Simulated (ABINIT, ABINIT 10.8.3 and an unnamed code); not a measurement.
## Excitons of PbF2 (Fluorocronite): kernels and approximations

How far does the k mesh set the exciton binding of PbF2 (Fluorocronite)?

Method: LDA and many-body steps on it, plane waves, in ABINIT 10.8.3 and the unnamed code.

The database entry behind the starting cell differs from later determinations by our own check (0.1 to 0.3 % short, probably kX units), so it need not match the best structure at ambient conditions.

## 1. The starting structure

Symmetry: Fm-3m, No. 225, cubic system. The conventional cell has a = 5.927 Å, b = 5.927 Å, c = 5.927 Å, α = 90.00°, β = 90.00°, γ = 90.00°. Nearest to Pb lie 8 F at 2.57 Å. F has 4 Pb at 2.57 Å nearest. Farther neighbours and most contacts between anions are not listed.

As a file:

```cif
data_structure
_symmetry_space_group_name_H-M 'Fm-3m'
_symmetry_Int_Tables_number 225
_cell_length_a 5.9273
_cell_length_b 5.9273
_cell_length_c 5.9273
_cell_angle_alpha 90.000
_cell_angle_beta 90.000
_cell_angle_gamma 90.000
_cell_volume 208.25
loop_
_atom_site_label
_atom_site_type_symbol
_atom_site_symmetry_multiplicity
_atom_site_Wyckoff_symbol
_atom_site_fract_x
_atom_site_fract_y
_atom_site_fract_z
_atom_site_occupancy
Pb1 Pb 4 a 0.00000 0.00000 0.00000 1
F1 F 8 c 0.25000 0.75000 0.75000 1
```

The cell and positions come from the Crystallography Open Database and are kept as given unless a step says otherwise. This is not the form that PbF2 usually takes at ambient conditions. Spin-orbit coupling is left out unless a step names it.

## 2. Empty states on the mesh, 4×4×4 mesh, 66 bands

This step: ABINIT 10.8.3; DFT, LDA, plane waves, norm-conserving pseudopotentials.

The sums over transitions need many empty states on a uniform mesh; this step solves for them.

run.abi

```
acell 3*1.0 Angstrom
rprim 
  -0.000000000000 2.963660000000 2.963660000000
  2.963660000000 0.000000000000 2.963660000000
  2.963660000000 2.963660000000 -0.000000000000
ntypat 2
znucl 82 9
natom 3
typat 1 2 2
xred 
  0.000000000000 0.000000000000 0.000000000000
  0.250000000000 0.250000000000 0.250000000000
  0.750000000000 0.750000000000 0.750000000000
pp_dirpath "pseudos"
pseudos "Pb.upf, F.upf"
ecut 36
ngkpt 4 4 4
nshiftk 1
shiftk 0 0 0
kptopt 1
chksymbreak 0
iscf -2
irdden 1
istwfk *1
nband 66
nbdbuf 6
tolwfr 1e-09
nstep 60
prtvol 0
indata_prefix "in"
outdata_prefix "out"
tmpdata_prefix "tmp"
```

Command:

```
$ OMP_NUM_THREADS=1 mpirun -n 4 abinit run.abi > log
```

Numbers of over 12 decimals in the logs are rounded to 6 here.

Log:

```text
.Version 10.8.3 of ABINIT. v10.8.2 released Aug 2026.

 Symmetries : space group Fm -3 m (#225); Bravais cF (face-center cubic)
[... echo of the input left out ...]
== DATASET  1 ==================================================================
-   mpi_nproc: 4, omp_nthreads: 1 (-1 if OMP is not activated)

--- !DatasetInfo
iteration_state: {dtset: 1, }
dimensions: {natom: 3, nkpt: 8, mband: 66, nsppol: 1, nspinor: 1, nspden: 1, mpw: 3695, }
cutoff_energies: {ecut:  36.0, pawecutdg:  -1.0, }
[...]
1.56743    1.56743    1.56743    1.64208    1.64208    1.64208    1.64715    1.65389
   1.65389    1.65389    1.76439    1.76439    1.77861    1.77861    1.77861    1.96434
   1.96434    1.97061
 prteigrs : prtvol=0 or 1, do not print more k-points.

== END DATASET(S) ==============================================================
================================================================================

 -outvars: echo values of variables after computation  --------
            nband          66
             nkpt           8
          spgroup         225
 [... the other variables as echoed above ...]

 Calculation completed.
```

Elapsed: 23 s, on 4 MPI ranks of Arm Neoverse N1, shared host; peak memory 0.3 GiB; 90 s of CPU time.

This step gave:

| Quantity | Value |
| --- | --- |
| gap | 4.267 eV |
| k of the valence top | -0.25, 0.5, 0.25 |
| k of the conduction bottom | 0.5, 0.5, 0 |
| least direct gap | 4.425 eV |
| k points computed | 8 |
| lowest point of the top converged band, above the valence top | 47.40 eV |

On this mesh the gap is 4.267 eV.

The density comes from a self-consistent run that is not shown.

## 3. Screening, 4×4×4 mesh, 60 bands, screening to 119.7 eV

The RPA dielectric matrix is built and inverted for each q.

This step: RPA screening on LDA, plane waves, norm-conserving pseudopotentials.

run.abi: that of step 2 with these lines changed.

```diff
@@ -21,10 +21,11 @@
 chksymbreak 0
-iscf -2
-irdden 1
 istwfk *1
-nband 66
-nbdbuf 6
-tolwfr 1e-09
-nstep 60
-prtvol 0
+occopt 1
+irdwfk 1
+optdriver 3
+nband 60
+ecuteps 4.4
+inclvkb 2
+awtr 1
+symchi 1
 indata_prefix "in"
```

Log:

```text
.Version 10.8.3 of ABINIT. v10.8.2 released Aug 2026.

 Symmetries : space group Fm -3 m (#225); Bravais cF (face-center cubic)
[... echo of the input left out ...]
== DATASET  1 ==================================================================
-   mpi_nproc: 4, omp_nthreads: 1 (-1 if OMP is not activated)

--- !DatasetInfo
iteration_state: {dtset: 1, }
dimensions: {natom: 3, nkpt: 8, mband: 60, nsppol: 1, nspinor: 1, nspden: 1, mpw: 3695, }
cutoff_energies: {ecut:  36.0, pawecutdg:  -1.0, }
[...]
--------------------------------------------------------------------------------
[... chi0 elements left out ...]
 For q-point:  0.000010 0.000020 0.000030
  dielectric constant =   3.2725
  dielectric constant without local fields =   3.8897

  Average fulfillment of the sum rule on Im[epsilon] for q-point    1 :     49.55  [%]
[... wings left out ...]
  q-point number  2        q = ( 0.250000, 0.000000, 0.000000) [r.l.u.]
--------------------------------------------------------------------------------
[... chi0 elements left out ...]
  Average fulfillment of the sum rule on Im[epsilon] for q-point    2 :     75.35  [%]

 [... 6 further q-points ...]
```

Elapsed: 32 s, on 4 MPI ranks; peak memory 0.76 GiB; 2.1 min of CPU time.

Numbers from this step:

```yaml
eps_infinity_with_local_fields_on_this_mesh_along_the_program_s_q_direction: 3.272
the_same_without_local_fields: 3.890
plasma_frequency: 27.23 eV
plane_waves_in_the_screening_matrix: 169
```

Local fields lower ε∞ by 16 %. On a Γ-centred mesh this coarse the value itself is usually too large, while a short band sum pulls it down.

## 4. Self-energy, 4×4×4 mesh, 60 bands, screening to 119.7 eV

The self-energy is evaluated for the states that the input lists, and the levels follow from it, in one-shot runs by the linearised quasiparticle equation.

This step: G0W0 on LDA, plane waves, norm-conserving pseudopotentials.

run.abi: that of step 3 with these lines changed.

```diff
@@ -24,8 +24,19 @@
 irdwfk 1
-optdriver 3
+optdriver 4
 nband 60
+gwcalctyp 0
+ecutsigx 36
+symsigma 1
+nkptgw 3
+kptgw 
+  -0.2500000000 0.5000000000 0.2500000000
+  0.5000000000 0.5000000000 0.0000000000
+  0.0000000000 0.0000000000 0.0000000000
+bdgw 
+  13 16
+  13 17
+  12 17
 ecuteps 4.4
-inclvkb 2
-awtr 1
-symchi 1
+irdscr 1
+ppmodel 1
 indata_prefix "in"
```

Log:

```text
.Version 10.8.3 of ABINIT. v10.8.2 released Aug 2026.

 Symmetries : space group Fm -3 m (#225); Bravais cF (face-center cubic)
[... echo of the input left out ...]
== DATASET  1 ==================================================================
-   mpi_nproc: 4, omp_nthreads: 1 (-1 if OMP is not activated)

--- !DatasetInfo
iteration_state: {dtset: 1, }
dimensions: {natom: 3, nkpt: 8, mband: 60, nsppol: 1, nspinor: 1, nspden: 1, mpw: 3695, }
cutoff_energies: {ecut:  36.0, pawecutdg:  -1.0, }
[...]
Band     E0 <VxcDFT>   SigX SigC(E0)      Z dSigC/dE  Sig(E)    E-E0       E
[...]
16   7.228 -11.086  -6.952  -2.672   0.855  -0.170  -9.836   1.249   8.477
       17   7.228 -11.086  -6.952  -2.672   0.855  -0.170  -9.836   1.249   8.477

== END DATASET(S) ==============================================================
================================================================================

 -outvars: echo values of variables after computation  --------
           etotal      0.0000000000E+00
            nband          60
             nkpt           8
          spgroup         225
 [... the other variables as echoed above ...]

 Calculation completed.
```

Run time: 13 s. Hardware: 4 MPI ranks; peak memory 0.78 GiB.

Numbers from this step:

- G0W0 gap on the points computed: 6.390 eV
- starting gap on the mesh: 4.267 eV
- k of the valence top: -0.25, 0.5, 0.25
- k of the conduction bottom: 0.5, 0.5, 0
- least direct G0W0 gap on the computed points: 6.564 eV

The gap on the mesh goes from 4.27 eV to 6.39 eV, a correction of +2.12 eV.

The gap opens by 2.123 eV; the next steps shift the empty bands rigidly by 2.123 eV.

## 5. Excitons

Light makes an electron and a hole together. The Bethe-Salpeter equation adds their screened attraction and their exchange, in a window of bands around the gap.

This step: Bethe-Salpeter equation on LDA with a scissors shift, plane waves, norm-conserving pseudopotentials.

run.abi: that of step 4 with these lines changed.

```diff
@@ -24,19 +24,17 @@
 irdwfk 1
-optdriver 4
-nband 60
-gwcalctyp 0
-ecutsigx 36
-symsigma 1
-nkptgw 3
-kptgw 
-  -0.2500000000 0.5000000000 0.2500000000
-  0.5000000000 0.5000000000 0.0000000000
-  0.0000000000 0.0000000000 0.0000000000
-bdgw 
-  13 16
-  13 17
-  12 17
-ecuteps 4.4
+optdriver 99
+bs_calctype 1
+mbpt_sciss 2.123 eV
+bs_loband 8
+nband 18
+bs_exchange_term 1
+bs_coulomb_term 11
+bs_coupling 0
+bs_algorithm 1
+bs_freq_mesh 0 13 0.1 eV
+zcut 0.15 eV
+ecuteps 4
+ecutwfn 18
+inclvkb 2
 irdscr 1
-ppmodel 1
 indata_prefix "in"
```

Log:

```text
.Version 10.8.3 of ABINIT. v10.8.2 released Aug 2026.

 Symmetries : space group Fm -3 m (#225); Bravais cF (face-center cubic)
[... echo of the input left out ...]
== DATASET  1 ==================================================================
-   mpi_nproc: 4, omp_nthreads: 1 (-1 if OMP is not activated)

--- !DatasetInfo
iteration_state: {dtset: 1, }
dimensions: {natom: 3, nkpt: 8, mband: 18, nsppol: 1, nspinor: 1, nspden: 1, mpw: 1299, }
cutoff_energies: {ecut:  18.0, pawecutdg:  -1.0, }
electrons: {nelect:   2.80000000E+01, charge:   0.00000000E+00, occopt:   1.00000000E+00, tsmear:   1.00000000E-02, }

 Exciton: Calculation of dielectric properties by solving the Bethe-Salpeter equation
 in frequency domain and reciprocal space on a transitions basis set.
 Based on a program developed by L. Reining, V. Olevano, F. Sottile,
 S. Albrecht, and G. Onida. Incorporated in ABINIT by M. Giantomassi.

.Using double precision arithmetic ; gwpc =  8

[... cell and pseudopotentials left out ...]
--------------------------------------------------------------------------------

 ==== K-mesh for the wavefunctions ====
 Number of points in the irreducible wedge :     8
[... list of points left out ...]
 Together with 48 symmetry operations and time-reversal symmetry
 yields    64 points in the full Brillouin Zone.

 ==== Q-mesh for the screening function ====
 Number of points in the irreducible wedge :     8
[... list of points left out ...]
 Together with 48 symmetry operations and time-reversal symmetry
 yields    64 points in the full Brillouin Zone.

 vcoul_init : cutoff-mode = AUXILIARY_FUNCTION
 q-points for optical limit:   1
     1)      0.000010    0.000020    0.000030
 setmesh: FFT mesh size selected  =    24x   24x   24
          total number of points  =        13824

 ==== Fundamental parameters for the solution of the Bethe-Salpeter equation: ====
 Algorithm: Direct diagonalization.
 Dimension of the v, W matrices,  npweps  = 137
 Cutoff for the wavefunctions,    npwwfn  = 1243
 Number of k-points in the IBZ,   nkibz   = 8
 Highest empty band included,     nband   = 18
 === Spin UP ===
 Number of resonant transitions          1792
 Lowest occupied state                   8
 Highest occupied state                  14
 Lowest unoccupied state                 15
 Highest unoccupied state                18
 Minimum frequency [eV]           Emin    =   0.00
 Maximum frequency [eV]           Emax    =  13.00
 Frequency step [eV]              dE      =   0.10
 Lorentzian broadening [eV]       eta     =   0.15
 RPA L0 with KS energies and KS wavefunctions
 Scissors operator energy [eV] =          2.12
 Local fields effects (v term) included
 Excitonic effects (W term) included
 Full W_GG' included
 W is read from an external SCR file
 Resonant-only calculation (Hermitian case)

 Calculating epsilon_Macro(q-->0,w), along the following directions:
 q = (  1.029240  0.000000  0.000000) [r.l.u.]
 q = (  0.000000  1.029240  0.000000) [r.l.u.]
 q = (  0.000000  0.000000  1.029240) [r.l.u.]
 q = (  0.000000  0.891348  0.891348) [r.l.u.]
 q = (  0.891348  0.000000  0.891348) [r.l.u.]
 q = (  0.891348  0.891348  0.000000) [r.l.u.]
 Number of electrons calculated from density =   27.9616; Expected =   28.0000
 average of density, n =  0.079588
 r_s =    1.4422
 omega_plasma =   27.2133 [eV]

. Writing resonant excitonic Hamiltonian on file out_BSR; file size=   0.02 [Gb].
 Direct diagonalization of the resonant excitonic Hamiltonian, Matrix size= 1792
. Using LAPACK sequential version.
 Excitonic eigenvalues in eV up to n=   32
   5.71363   5.71765   5.73847   6.06862   6.07978   6.18112   6.21335   6.33883
   6.36995   6.37758   6.39379   6.42436   6.42742   6.43127   6.43243   6.43900
   6.44162   6.44477   6.45275   6.45326   6.45397   6.45473   6.45549   6.46043
   6.46115   6.47339   6.47375   6.47653   6.51267   6.51326   6.54258   6.81818

 First excitonic eigenvalue=    5.71 [eV]
 Last  excitonic eigenvalue=   20.28 [eV]

 GW  direct gap       6.55  0.00 [eV]
 EXC direct gap       5.71  0.00 [eV]
 EXC binding energy   0.83  0.00 [eV]

 Excitonic eigenvalues up to the GW energy gap [eV]
  1 (  5.71  0.00)
  2 (  5.72  0.00)
  3 (  5.74  0.00)
  4 (  6.07  0.00)
  5 (  6.08  0.00)
  6 (  6.18  0.00)
[...]
29 (  6.51  0.00)
 30 (  6.51  0.00)
 31 (  6.54  0.00)

 Macroscopic dielectric function:
 omega [eV] <KS_RPA_nlf>  <GW_RPA_nlf>  <BSE>
   0.0000   3.3371   0.0000   2.7965   0.0000   3.0740   0.0000
   0.1000   3.3376   0.0016   2.7967   0.0007   3.0743   0.0011
   0.2000   3.3392   0.0031   2.7974   0.0013   3.0754   0.0021
   0.3000   3.3418   0.0047   2.7984   0.0020   3.0771   0.0032
   0.4000   3.3454   0.0063   2.8000   0.0026   3.0796   0.0043
   0.5000   3.3501   0.0079   2.8019   0.0033   3.0828   0.0053
   0.6000   3.3559   0.0095   2.8043   0.0039   3.0867   0.0064
   0.7000   3.3628   0.0112   2.8072   0.0046   3.0913   0.0075
   0.8000   3.3708   0.0129   2.8105   0.0053   3.0967   0.0087
   0.9000   3.3800   0.0147   2.8143   0.0060   3.1029   0.0098

 Writing KS-RPA macroscopic dielectric function without local fields to file: out_RPA_NLF_MDF
 Writing GW-RPA macroscopic dielectric function without local fields to file: out_GW_NLF_MDF
 Writing EXC Macroscopic dielectric function to file: out_EXC_MDF

== END DATASET(S) ==============================================================
================================================================================

 -outvars: echo values of variables after computation  --------
           etotal      0.0000000000E+00
            nband          18
             nkpt           8
          spgroup         225
 [... the other variables as echoed above ...]

 Calculation completed.
```

Run time: 3.2 min. Hardware: 4 MPI ranks; peak memory 0.41 GiB.

Numbers from this step:

```yaml
direct_gap_of_the_transition_levels: 6.548 eV
transitions_in_the_window: 1792
first_strong_exciton_over_a_fiftieth_of_the_strongest_listed: 5.714 eV
lowest_state: 5.714 eV
binding_of_the_lowest_state_below_the_direct_gap: 0.8345 eV
coulomb_term_of_one_mesh_cell: 0.8367 eV
```

The binding is 1.00 times the screened Coulomb term of one mesh cell (0.84 eV), so it is not shown settled.

The lowest state lies at 5.714 eV, 0.834 eV under the direct gap.

Lines within 3 meV are set at the lowest of them, and the highest group, which the list may cut short, is left out. Lines of the exciton spectrum (strongest = 100):

| position (eV) | lines merged | oscillator strength, relative |
| --- | --- | --- |
| 5.714 | 1 | 38 |
| 5.718 | 1 | 31 |
| 5.739 | 1 | 5.7 |
| 6.069 | 1 | 100 |
| 6.080 | 1 | 80 |
| 6.181 | 1 | 41 |
| 6.213 | 1 | 4.4 |
| 6.339 | 1 | 30 |
| 6.370 | 1 | 12 |
| 6.378 | 1 | 9.5 |
| 6.394 | 1 | 0.2 |
| 6.424 | 1 | 23 |
| 6.427 | 1 | 4.9 |
| 6.431 | 2 | 19 |

The ε₂ has structure finer than the step of the table below, so its rows give means over 0.5 eV, whole bins alone (the curve runs from 0 to 13 eV). Peaks (eV: height): BSE 6.40: 6.17, 6.90: 4.99, 8.00: 6.36, 9.00: 6.44; no electron-hole interaction 7.30: 6.00, 8.00: 4.80, 9.00: 7.19, 9.90: 5.71, 10.70: 4.03, 11.80: 3.59; Kohn-Sham, no shift 5.10: 6.03, 5.90: 4.75, 6.90: 7.17, 7.80: 5.72, 8.60: 3.98, 9.60: 3.67, 12.50: 1.62.

Mean over the three Cartesian directions of q; broadening 0.15 eV; transition window only. Limits: finite bands, cutoff and mesh; exchange with frozen shells missing; no spin-orbit coupling; coarse k mesh; exciton not shown settled in the k mesh. ε₂ against photon energy; means over each step:

| photon energy (eV) | BSE | no electron-hole interaction | Kohn-Sham, no shift |
| --- | --- | --- | --- |
| 0.5 | 0.00534 | 0.00328 | 0.00792 |
| 1.0 | 0.0110 | 0.00671 | 0.0166 |
| 1.5 | 0.0174 | 0.0104 | 0.0268 |
| 2.0 | 0.0251 | 0.0147 | 0.0400 |
| 2.5 | 0.0348 | 0.0197 | 0.0587 |
| 3.0 | 0.0480 | 0.0258 | 0.0890 |
| 3.5 | 0.0675 | 0.0338 | 0.149 |
| 4.0 | 0.0992 | 0.0447 | 0.361 |
| 4.5 | 0.160 | 0.0606 | 1.19 |
| 5.0 | 0.320 | 0.0862 | 4.02 |
| 5.5 | 1.36 | 0.135 | 3.89 |
| 6.0 | 4.44 | 0.272 | 3.80 |
| 6.5 | 5.03 | 0.975 | 3.71 |
| 7.0 | 4.68 | 3.08 | 5.73 |
| 7.5 | 3.86 | 4.17 | 4.21 |
| 8.0 | 5.18 | 4.12 | 4.59 |
| 8.5 | 4.31 | 3.04 | 3.36 |
| 9.0 | 5.43 | 6.09 | 2.66 |
| 9.5 | 2.40 | 4.04 | 3.18 |
| 10.0 | 2.06 | 4.91 | 2.37 |
| 10.5 | 1.24 | 3.46 | 1.75 |
| 11.0 | 1.23 | 2.72 | 1.49 |
| 11.5 | 1.47 | 3.07 | 1.36 |
| 12.0 | 1.41 | 2.65 | 0.823 |
| 12.5 | 1.05 | 1.87 | 1.42 |

[end of part 1 of 3]

[Paths, hosts, dates, memory and timing lines, banners, echoed tables and standing remarks are left out of the program output.]

[Logs are printed without paths, hosts, clocks, repeated set-up lines and the standing remarks that a program may print on its own settings, such as how far it seeks lower states.]

[Runs of the session that timed out or met a known fault of the program may be left out.]

[Hosts, paths, dates, database ids (printed as entryN), source tags and the programs' standing remarks are cut or masked in the printed files.]

[G0W0 gaps are taken among the corrected bands and points alone; a level outside them can change the order at an edge.]

[Where the unnamed code stands beside ABINIT at settings called matched, ABINIT's density can come from a denser mesh and the files from another edition; pairs whose starting gaps differed by over 0.03 eV were left out, so agreement reads better than it is.]
